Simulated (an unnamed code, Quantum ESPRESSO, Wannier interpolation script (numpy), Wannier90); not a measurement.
# Spin Hall response of MgAu, part 2 of 2

How well does MgAu turn a charge current into a spin current?

unnamed code; PBE, plane waves, spinors with spin–orbit coupling; Wannier interpolation.

So far. Step 2 (SCF on spinors): The run, held to time reversal, converged; its Fermi energy lies at 14.44 eV on this program's zero. Step 3 (The Wannier set): The run wrote the overlaps, projections and energies for the next step.

The database entry behind the starting cell differs from later determinations by our own check (0.1 to 0.3 % short, probably kX units), so it need not match the best structure at ambient conditions.

### 5. A changed input

Level of this step: Wannier interpolation of PBE plane-wave DFT on spinors with spin-orbit coupling, norm-conserving fully relativistic potentials; rigid bands, intrinsic parts (Wannier interpolation script (numpy)).

The frozen window is ended under the Fermi energy on purpose, to show what it protects.

Contents of berry.in:

```
seed = w
model = projections
fermi_energy = 14.43704
temperature = 300
threads = 2
electrons = 13
meshes = 32 32 32  64 64 64
reduce_mesh = true
outer_window = 5.09 50.99
subspace_iterations = 15
spread_steps = 150
start = atomic
broadening = 0.05
frozen_window = 5.09 12.94
bands_file = bands.tsv
path = 0 0 0  0 0.5 0  0.5 0.5 0  0 0 0  0.5 0.5 0.5  0 0.5 0
check_window = 1.5
```

Command:

```
$ python berry.py berry.in
```

The program printed:

```text
Wannier interpolation of Berry-phase quantities

 bands 84, functions 26, k-points 64 (4 4 4), neighbours 6
 states in the outer window: 56 to 66; frozen: 10 to 14
 subspace: Omega_I = 20.9352 A^2 after 15 iterations; least singular value of the projections 9.29e-02; spread descent 31 steps; share on the trial orbitals 0.9778
 total spread 34.5738 A^2
   n      centre (A)                     spread (A^2)
   1    1.6295    1.6295    1.6295     1.4608
   2    1.6295    1.6295    1.6295     1.4608
   3    1.6295    1.6295    1.6295     1.5835
   4    1.6295    1.6295    1.6295     1.5835
   5    1.6295    1.6295    1.6295     1.5837
   6    1.6295    1.6295    1.6295     1.5837
[...]
sums are averaged over 96 operations of the point group (48 with time reversal)
 Fermi level of the model for 13 electrons at 300 K: 14.6517 eV (+215 meV from the typed one)

 bands on the path within 1.5 eV of the Fermi level: miss against the run's own, r.m.s. 522.4 meV, largest 1649 meV (136 levels)
 model ready after 4 s

 anomalous Hall conductivity at the Fermi level (S/cm)
   mesh            T = 0: yz          zx          xy    |  T: yz          zx          xy       seconds   points summed
   32   32   32          0.0         0.0         0.0  |         0.0         0.0         0.0      17.9     32768
   64   64   64          0.0         0.0         0.0  |         0.0         0.0         0.0       6.0     10560
 mesh 32 32 32: spin Hall z:xy x:yz y:zx     298.0     298.0     298.0; orbital    -265.7    -265.7    -265.7; Nernst   0.000   0.000   0.000
 mesh 64 64 64: spin Hall z:xy x:yz y:zx     305.1     305.1     305.1; orbital    -276.2    -276.2    -276.2; Nernst   0.000   0.000   0.000
 largest part removed by the averaging on the shifted mesh 32 32 32 (noise of model and mesh): ahc 0, shc 39, ohc 15

 at the Fermi level, T = 300 K: states below 12.998, density of states 0.486 /eV a cell
[...]
plasma energies xx yy zz (eV):    9.436    9.436    9.436
[...]
spin Hall conductivity ((hbar/e) S/cm); rows current, columns field
   x         0.0        0.0        0.0
             0.0        0.0      305.1
             0.0     -305.1        0.0
   y         0.0        0.0     -305.1
             0.0        0.0        0.0
           305.1        0.0        0.0
   z         0.0      305.1        0.0
          -305.1        0.0        0.0
             0.0        0.0        0.0
 orbital (atom-centred) Hall conductivity ((hbar/e) S/cm); rows current, columns field
   x         0.0        0.0        0.0
             0.0        0.0     -276.2
             0.0      276.2        0.0
   y         0.0        0.0      276.2
             0.0        0.0        0.0
          -276.2        0.0        0.0
   z         0.0     -276.2        0.0
           276.2        0.0        0.0
             0.0        0.0        0.0
[...]
done after 28 s
```

Run time: 28 s. Hardware: 2 threads of Arm Neoverse V2, shared host; peak memory 0.26 GiB.

Numbers from this step:

- gauge-invariant spread: 20.94 Å²
- miss along the path near the Fermi energy, r.m.s.: 0.5224 eV
- miss along the path near the Fermi energy, largest: 1.649 eV
- total spread: 34.57 Å²

The miss along the path goes from 127 to 522 meV r.m.s. This model isn't held to the run's states at the Fermi energy, so its sums don't count.

### 6. A changed input

One choice of the model is changed to see whether the results hang on it: a narrow outer window.

berry.in: that of step 5 with these lines changed.

```diff
@@ -8,3 +8,3 @@
 reduce_mesh = true
-outer_window = 5.09 50.99
+frozen_window = 5.09 17.44
 subspace_iterations = 15
@@ -13,3 +13,3 @@
 broadening = 0.05
-frozen_window = 5.09 12.94
+outer_window = 5.09 32.09
 bands_file = bands.tsv
```

Command:

```
$ python berry.py berry.in
```

The program printed:

```text
Wannier interpolation of Berry-phase quantities

 bands 84, functions 26, k-points 64 (4 4 4), neighbours 6
 states in the outer window: 26 to 32; frozen: 12 to 18
 subspace: Omega_I = 33.8566 A^2 after 15 iterations; least singular value of the projections 6.01e-12; spread descent 150 steps; share on the trial orbitals 0.9872
 total spread 50.4413 A^2
   n      centre (A)                     spread (A^2)
   1    1.0057    1.2254    1.3866     2.7206
   2    1.1729    1.4924    2.2718     2.5762
   3    1.5472    1.7528    2.4509     2.6368
   4    1.2672    1.4593    0.9063     2.5641
   5    2.3506    1.2504    1.5129     2.5626
   6    2.2640    1.2095    1.6708     2.7300
[...]
sums are averaged over 96 operations of the point group (48 with time reversal)
 Fermi level of the model for 13 electrons at 300 K: 14.3393 eV (-98 meV from the typed one)

 bands on the path within 1.5 eV of the Fermi level: miss against the run's own, r.m.s. 44.1 meV, largest 178 meV (160 levels)
 model ready after 7 s

 anomalous Hall conductivity at the Fermi level (S/cm)
   mesh            T = 0: yz          zx          xy    |  T: yz          zx          xy       seconds   points summed
   32   32   32          0.0         0.0         0.0  |         0.0         0.0         0.0      19.2     32768
   64   64   64          0.0         0.0         0.0  |         0.0         0.0         0.0       6.3     10560
 mesh 32 32 32: spin Hall z:xy x:yz y:zx     399.6     399.6     399.6; orbital    -167.4    -167.4    -167.4; Nernst   0.000   0.000   0.000
 mesh 64 64 64: spin Hall z:xy x:yz y:zx     467.4     467.4     467.4; orbital    -164.0    -164.0    -164.0; Nernst   0.000   0.000   0.000
 largest part removed by the averaging on the shifted mesh 32 32 32 (noise of model and mesh): ahc 31, shc 186, ohc 45

 at the Fermi level, T = 300 K: states below 12.998, density of states 0.591 /eV a cell
[...]
plasma energies xx yy zz (eV):    8.817    8.817    8.817
[...]
spin Hall conductivity ((hbar/e) S/cm); rows current, columns field
   x         0.0        0.0        0.0
             0.0        0.0      467.4
             0.0     -467.4        0.0
   y         0.0        0.0     -467.4
             0.0        0.0        0.0
           467.4        0.0        0.0
   z         0.0      467.4        0.0
          -467.4        0.0        0.0
             0.0        0.0        0.0
 orbital (atom-centred) Hall conductivity ((hbar/e) S/cm); rows current, columns field
   x         0.0        0.0        0.0
             0.0        0.0     -164.0
             0.0      164.0        0.0
   y         0.0        0.0      164.0
             0.0        0.0        0.0
          -164.0        0.0        0.0
   z         0.0     -164.0        0.0
           164.0        0.0        0.0
             0.0        0.0        0.0
[...]
done after 33 s
```

Wall time 33 s (2 threads); peak memory 0.26 GiB.

Read from the output:

- gauge-invariant spread: 33.86 Å²
- miss along the path near the Fermi energy, r.m.s.: 0.04410 eV
- miss along the path near the Fermi energy, largest: 0.1780 eV
- total spread: 50.44 Å²

On the same mesh the spin Hall value goes from 361 to 467 (hbar/e) S/cm, a change of 29 %, so this choice matters.

### 7. What came out

```json
{"Hall conductivities": "none obtained"}
```

No Hall value is taken from this chain: the model missed its limits, as told above.

[Logs and program files are shortened in this print: banners, set-up blocks, solver, clock and traceback lines can be left out without a mark of their own.]

[Logs are printed without paths, hosts, clocks, repeated set-up lines and the standing remarks that a program may print on its own settings, such as how far it seeks lower states.]

[Hosts, paths, dates, database ids (printed as entryN), source tags and the programs' standing remarks are cut or masked in the printed files.]

[Where a cell is said to come from a database of computed structures, the database is the Materials Project.]

[Lattice constants of own cells that a recipe calls measured were typed without a cited source.]

[This study's Quantum ESPRESSO runs used version 7.5.]
